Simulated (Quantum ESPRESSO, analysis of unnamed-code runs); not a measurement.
## Vibrations at N_C in SiC (P6_3mc) from displaced atoms (Quantum ESPRESSO)

Aim: the highest vibrational modes at N_C in SiC (P6_3mc), charge 0, from forces under small displacements. Model: a cell of 108 host atoms with 1 C taken out and 1 N put in.

Calculated with Quantum ESPRESSO 7.5; Quantum ESPRESSO plane-wave DFT, PBE, GBRV 1.5 PBE potentials; relaxation and finite-displacement force constants of a defect supercell.

## Step 1: Set-up

The cell holds 108 atoms: 54 Si, 53 C and 1 N. Cell: a = 9.282 Å, b = 9.282 Å, c = 15.181 Å, α = 90.0°, β = 90.0°, γ = 120.0°. It derives from SiC. Nearest the centre at fractional (0.556, 0.444, 0.542): N59 at 0.03 Å, Si89 at 1.88 Å, Si51 at 1.89 Å, Si101 at 1.90 Å, Si53 at 1.91 Å, C23 at 3.08 Å, C57 at 3.09 Å, C93 at 3.09 Å.

The host's cell was relaxed beforehand at this level; the supercell's shortest repeat is 9.3 Å, and it is sampled at the zone centre.

## Step 2: Relaxation

Harmonic modes want a structure without forces; the start is slightly displaced and has no symmetry.

pw.in reads:

```
&CONTROL
  calculation = 'relax'
  prefix = 'pwscf'
  outdir = './tmp'
  pseudo_dir = './pseudo'
  tprnfor = .true.
  disk_io = 'low'
  nstep = 90
  forc_conv_thr = 0.00047
  etot_conv_thr = 0.0001
/
&SYSTEM
  ibrav = 0
  A = 9.28191575
  nat = 108
  ntyp = 3
  ecutwfc = 45
  ecutrho = 360
  nbnd = 225
  occupations = 'smearing'
  smearing = 'fd'
  degauss = 0.00073499
  nspin = 2
  starting_magnetization(1) = 0.125
  starting_magnetization(2) = 0.125
  starting_magnetization(3) = 0.1
  tot_magnetization = 1
  nosym = .true.
/
&ELECTRONS
  conv_thr = 1d-07
  electron_maxstep = 100
  mixing_beta = 0.3
/
&IONS
  ion_dynamics = 'bfgs'
/
ATOMIC_SPECIES
Si    28.0850 si_pbe_v1.uspp.F.UPF
C     12.0110 c_pbe_v1.2.uspp.F.UPF
N     14.0070 n_pbe_v1.2.uspp.F.UPF
CELL_PARAMETERS alat
   1.0000000002    0.0000000000    0.0000000000
  -0.5000000001    0.8660254220    0.0000000000
   0.0000000000    0.0000000000    1.6355445172
ATOMIC_POSITIONS alat
Si     0.0000019863    0.1929328812    1.3619530589
Si     0.1652274313    0.0954902772    0.5430212735
Si     0.1667638632    0.0983908950    1.0893002112
[... 5 atom lines left out ...]
C      0.0002533152    0.1921480058    1.1538934472
[... 1 atom line left out ...]
C      0.1641938991    0.0954529748    0.8840882525
[... 3 atom lines left out ...]
Si    -0.0019797445    0.3850232327    1.0922915601
[... 7 atom lines left out ...]
C      0.0014524452    0.3867509177    0.8835307027
[... 5 atom lines left out ...]
Si    -0.3336521537    0.5755498979    0.8173040020
[... 2 atom lines left out ...]
C     -0.3316330491    0.5773415554    0.6132411794
[... 6 atom lines left out ...]
Si     0.5000570269    0.0945209506    1.0905155512
[... 1 atom line left out ...]
Si     0.3334776568   -0.0009551288    0.8171309423
[... 2 atom lines left out ...]
C      0.3345562574   -0.0013663618    0.6135572921
C      0.3335449549    0.1899664993    1.1599793273
[... 1 atom line left out ...]
C      0.4997416495    0.0946491552    0.8874449505
[... 2 atom lines left out ...]
Si     0.3330843225    0.3864611601    0.5446453528
Si     0.3322111472    0.3843722483    1.0891902804
[... 1 atom line left out ...]
Si     0.1644388270    0.2873712408    0.8199956538
[... 2 atom lines left out ...]
C      0.1656452409    0.2858292527    0.6134860820
C      0.1666287786    0.4812406887    1.1567448761
[... 1 atom line left out ...]
N      0.3315423350    0.3829349090    0.8878278646
[... 2 atom lines left out ...]
Si     0.1661788365    0.6733305874    0.5446597307
Si     0.1685679596    0.6746750641    1.0907139389
[... 1 atom line left out ...]
Si     0.0015618227    0.5771228901    0.8181983303
[... 2 atom lines left out ...]
C      0.0013925839    0.5781484981    0.6137102153
[... 2 atom lines left out ...]
C      0.1666466207    0.6749323652    0.8830131324
[... 9 atom lines left out ...]
C      0.6659229709    0.1936511355    1.1578273570
[... 4 atom lines left out ...]
Si     0.6651464545    0.3867273092    0.5448785515
Si     0.6667442375    0.3848137899    1.0901576960
[... 1 atom line left out ...]
Si     0.4983146772    0.2895011158    0.8162168467
[... 2 atom lines left out ...]
C      0.5023600842    0.2879259681    0.6135455436
C      0.5006119563    0.4769016039    1.1583653005
[... 1 atom line left out ...]
C      0.6662313914    0.3846121123    0.8875895986
[... 3 atom lines left out ...]
Si     0.5010809722    0.6737533324    1.0904438794
[... 1 atom line left out ...]
Si     0.3357765190    0.5782482984    0.8172281470
[... 2 atom lines left out ...]
C      0.3315410524    0.5772422300    0.6137102782
C      0.3326989736    0.7694331417    1.1576034442
[... 1 atom line left out ...]
C      0.4986192596    0.6750048571    0.8844242614
C      0.3342658656    0.7722639367    0.0673905396
K_POINTS gamma
```

Command:

```console
OMP_NUM_THREADS=1 mpirun -n 4 pw.x -in pw.in > pw.out
```

Log:

```text
[shortened: banners, details of potentials and solvers, and blank lines are left out]
     gamma-point specific algorithms are used
     one sub-group per band group will be used
     scalapack distributed-memory algorithm (size of sub-group:  2*  2 procs)
     bravais-lattice index     =            0
     lattice parameter (alat)  =      17.5403  a.u.
     unit-cell volume          =    7643.6797 (a.u.)^3
     number of atoms/cell      =          108
     number of atomic types    =            3
     number of electrons       =       433.00 (up: 217.00, down: 216.00)
     number of Kohn-Sham states=          225
     kinetic-energy cutoff     =      45.0000  Ry
     charge density cutoff     =     360.0000  Ry
     scf convergence threshold =      1.0E-07
     mixing beta               =       0.3000
     number of iterations used =            8  plain     mixing
     energy convergence thresh.=      1.0E-04
     force convergence thresh. =      4.7E-04
     Exchange-correlation= SLA  PW   PBE  PBE
                           (   1   4   3   4   0   0   0)
     nstep                     =           90
     crystal axes: (cart. coord. in units of alat)
               a(1) = (   1.000000   0.000000   0.000000 )
               a(2) = (  -0.500000   0.866025   0.000000 )
               a(3) = (   0.000000   0.000000   1.635545 )
     PseudoPot. # 1 for Si read from file:
     si_pbe_v1.uspp.F.UPF
     Pseudo is Ultrasoft + core correction, Zval =  4.0
[...]
PseudoPot. # 2 for C  read from file:
     c_pbe_v1.2.uspp.F.UPF
     Pseudo is Ultrasoft + core correction, Zval =  4.0
     PseudoPot. # 3 for N  read from file:
     n_pbe_v1.2.uspp.F.UPF
     Pseudo is Ultrasoft + core correction, Zval =  5.0
     atomic species   valence    mass     pseudopotential
     Si                4.00    28.08500     Si( 1.00)
     C                 4.00    12.01100     C ( 1.00)
     N                 5.00    14.00700     N ( 1.00)
     Starting magnetic structure
     atomic species   magnetization
     Si              0.125
     C               0.125
     N               0.100
     No symmetry found
     site n.     atom                  positions (alat units)
         1        Si     tau(   1) = (   0.0000020   0.1929329   1.3619531  )
         2        Si     tau(   2) = (   0.1652274   0.0954903   0.5430213  )
         3        Si     tau(   3) = (   0.1667639   0.0983909   1.0893002  )
         4        Si     tau(   4) = (  -0.0010027   0.1932417   0.2729001  )
[...]
number of k points=     1  Fermi-Dirac smearing, width (Ry)=  0.0007
                       cart. coord. in units 2pi/alat
        k(    1) = (   0.0000000   0.0000000   0.0000000), wk =   1.0000000
     Dense  grid:   440658 G-vectors     FFT dimensions: ( 108, 108, 180)
     Smooth grid:   155936 G-vectors     FFT dimensions: (  75,  75, 125)
     Generating pointlists ...
     new r_m :   0.0818 (alat units)  1.4346 (a.u.) for type    1
     new r_m :   0.0818 (alat units)  1.4346 (a.u.) for type    2
     new r_m :   0.0831 (alat units)  1.4570 (a.u.) for type    3
     starting charge     432.9616, renormalised to     433.0000
     Self-consistent Calculation
     iteration #  1     ecut=    45.00 Ry     beta= 0.30
     total energy              =   -1146.06657423 Ry
     estimated scf accuracy    <      24.23765293 Ry
     total magnetization       =     1.00 Bohr mag/cell
     absolute magnetization    =     2.34 Bohr mag/cell
     iteration #  2     ecut=    45.00 Ry     beta= 0.30
     total energy              =   -1146.90582115 Ry
     estimated scf accuracy    <       3.56176132 Ry
     total magnetization       =     1.00 Bohr mag/cell
[...]
[... 68 further cycles ...]
[...]
iteration #  7     ecut=    45.00 Ry     beta= 0.30
     total energy              =   -1147.97621764 Ry
     estimated scf accuracy    <          1.7E-09 Ry
     total magnetization       =     1.00 Bohr mag/cell
     absolute magnetization    =     1.22 Bohr mag/cell
     iteration #  8     ecut=    45.00 Ry     beta= 0.30
     Magnetic moment per site  (integrated on atomic sphere of radius R)
     atom   1 (R=0.082)  charge=  0.8537  magn=  0.0011
     atom   2 (R=0.082)  charge=  0.8521  magn=  0.0006
     atom   3 (R=0.082)  charge=  0.8552  magn=  0.0031
     atom   4 (R=0.082)  charge=  0.8553  magn=  0.0004
[...]
End of self-consistent calculation
 ------ SPIN UP ------------
          k = 0.0000 0.0000 0.0000 ( 19510 PWs)   bands (ev):
    -6.9078  -5.8228  -5.4039  -5.2436  -4.1587  -4.1580  -4.1148  -4.1143
    -4.0984  -4.0217  -3.9104  -3.8528  -3.6907  -3.6902  -3.6467  -3.6460
    -3.6403  -3.6276  -3.5967  -3.5957  -3.5773  -3.5764  -3.5706  -2.9730
    -2.4167  -2.3187  -2.3181  -2.3134  -2.2838  -2.2830  -2.2620  -2.2603
[...]
12.2617
 ------ SPIN DOWN ----------
          k = 0.0000 0.0000 0.0000 ( 19510 PWs)   bands (ev):
    -6.8321  -5.8128  -5.3937  -5.2252  -4.1416  -4.1410  -4.1052  -4.1048
    -4.0908  -4.0068  -3.9002  -3.8459  -3.6761  -3.6756  -3.6367  -3.6361
    -3.6233  -3.6193  -3.5888  -3.5878  -3.5726  -3.5717  -3.5649  -2.9556
    -2.4095  -2.3082  -2.3076  -2.3025  -2.2767  -2.2759  -2.2555  -2.2538
[...]
12.2942
     the spin up/dw Fermi energies are    11.8826    9.9690 ev
!    total energy              =   -1147.97621764 Ry
     estimated scf accuracy    <          4.7E-10 Ry
     smearing contrib. (-TS)   =      -0.00000000 Ry
     internal energy E=F+TS    =   -1147.97621764 Ry
     The total energy is F=E-TS. E is the sum of the following terms:
     one-electron contribution =     289.42018260 Ry
     hartree contribution      =     132.35199238 Ry
     xc contribution           =    -439.75993807 Ry
     ewald contribution        =   -1129.98845454 Ry
     total magnetization       =     1.00 Bohr mag/cell
     absolute magnetization    =     1.22 Bohr mag/cell
     convergence has been achieved in   8 iterations
     Forces acting on atoms (cartesian axes, Ry/au):
     atom    1 type  1   force =    -0.00010594   -0.00037565    0.00002199
     atom    2 type  1   force =     0.00015060   -0.00030903   -0.00009133
     atom    3 type  1   force =     0.00013315    0.00003996    0.00016849
     atom    4 type  1   force =     0.00014712   -0.00002850   -0.00003901
[...]
Total force =     0.003394     Total SCF correction =     0.000050
     Energy error            =      3.6E-05 Ry
     Gradient error          =      6.0E-04 Ry/Bohr
     number of scf cycles    =   9
     number of bfgs steps    =   8
     energy             old  =   -1147.9761820505 Ry
     energy             new  =   -1147.9762176368 Ry
     CASE: energy            _new < energy            _old
     new trust radius        =       0.0016657261 bohr
     new conv_thr            =       0.0000000010 Ry
ATOMIC_POSITIONS (alat)
Si              -0.0005640283        0.1922722577        1.3623941363
Si               0.1666348340        0.0959261790        0.5451492384
Si               0.1667184978        0.0959167548        1.0899622039
Si              -0.0003919902        0.1923472827        0.2724541802
[...]
Generating pointlists ...
     Self-consistent Calculation
     iteration #  1     ecut=    45.00 Ry     beta= 0.30
     total energy              =   -1147.97623205 Ry
     estimated scf accuracy    <       0.00000747 Ry
     total magnetization       =     1.00 Bohr mag/cell
     absolute magnetization    =     1.22 Bohr mag/cell
     iteration #  2     ecut=    45.00 Ry     beta= 0.30
     total energy              =   -1147.97623212 Ry
     estimated scf accuracy    <       0.00000172 Ry
     total magnetization       =     1.00 Bohr mag/cell
[...]
iteration #  6     ecut=    45.00 Ry     beta= 0.30
     total energy              =   -1147.97623234 Ry
     estimated scf accuracy    <          3.7E-09 Ry
     total magnetization       =     1.00 Bohr mag/cell
     absolute magnetization    =     1.22 Bohr mag/cell
     iteration #  7     ecut=    45.00 Ry     beta= 0.30
     Magnetic moment per site  (integrated on atomic sphere of radius R)
     atom   1 (R=0.082)  charge=  0.8537  magn=  0.0011
     atom   2 (R=0.082)  charge=  0.8521  magn=  0.0006
     atom   3 (R=0.082)  charge=  0.8552  magn=  0.0031
     atom   4 (R=0.082)  charge=  0.8552  magn=  0.0004
[...]
End of self-consistent calculation
 ------ SPIN UP ------------
          k = 0.0000 0.0000 0.0000 ( 19510 PWs)   bands (ev):
    -6.9060  -5.8227  -5.4037  -5.2435  -4.1585  -4.1584  -4.1148  -4.1147
    -4.0985  -4.0214  -3.9104  -3.8527  -3.6908  -3.6904  -3.6468  -3.6468
    -3.6396  -3.6277  -3.5963  -3.5959  -3.5770  -3.5766  -3.5708  -2.9730
    -2.4166  -2.3185  -2.3183  -2.3130  -2.2837  -2.2834  -2.2621  -2.2600
[...]
12.2611
 ------ SPIN DOWN ----------
          k = 0.0000 0.0000 0.0000 ( 19510 PWs)   bands (ev):
    -6.8303  -5.8127  -5.3936  -5.2252  -4.1414  -4.1413  -4.1052  -4.1051
    -4.0909  -4.0065  -3.9003  -3.8458  -3.6762  -3.6758  -3.6368  -3.6368
    -3.6227  -3.6194  -3.5884  -3.5880  -3.5723  -3.5719  -3.5651  -2.9556
    -2.4095  -2.3080  -2.3078  -2.3021  -2.2767  -2.2764  -2.2555  -2.2535
[...]
12.2940
     the spin up/dw Fermi energies are    11.8825    9.9690 ev
!    total energy              =   -1147.97623234 Ry
     estimated scf accuracy    <          8.9E-10 Ry
     smearing contrib. (-TS)   =      -0.00000000 Ry
     internal energy E=F+TS    =   -1147.97623234 Ry
     The total energy is F=E-TS. E is the sum of the following terms:
     one-electron contribution =     289.41969986 Ry
     hartree contribution      =     132.35229734 Ry
     xc contribution           =    -439.75997580 Ry
     ewald contribution        =   -1129.98825373 Ry
     total magnetization       =     1.00 Bohr mag/cell
     absolute magnetization    =     1.22 Bohr mag/cell
     convergence has been achieved in   7 iterations
     Forces acting on atoms (cartesian axes, Ry/au):
     atom    1 type  1   force =    -0.00007049   -0.00021832   -0.00002661
     atom    2 type  1   force =     0.00006818   -0.00004406   -0.00013453
     atom    3 type  1   force =    -0.00009366   -0.00001507    0.00017507
     atom    4 type  1   force =     0.00011794    0.00002861    0.00001561
[...]
Total force =     0.002473     Total SCF correction =     0.000051
     Energy error            =      1.5E-05 Ry
     Gradient error          =      3.8E-04 Ry/Bohr
     bfgs converged in  10 scf cycles and   9 bfgs steps
     (criteria: energy <  1.0E-04 Ry, force <  4.7E-04 Ry/Bohr)
     End of BFGS Geometry Optimization
     Final energy             =   -1147.9762323359 Ry
Begin final coordinates
ATOMIC_POSITIONS (alat)
Si              -0.0005640283        0.1922722577        1.3623941363
Si               0.1666348340        0.0959261790        0.5451492384
Si               0.1667184978        0.0959167548        1.0899622039
Si              -0.0003919902        0.1923472827        0.2724541802
[...]
End final coordinates
   JOB DONE.
```

The job ended after 24 min (4 MPI ranks of Arm Neoverse V1, shared host; peak memory 3.4 GiB).

(Part 1 of 2 ends here.)

[Logs are printed without paths, hosts, clocks, repeated set-up lines and the standing remarks that a program may print on its own settings, such as how far it seeks lower states.]

[Hosts, paths, dates, database ids (printed as entryN), source tags and the programs' standing remarks are cut or masked in the printed files.]
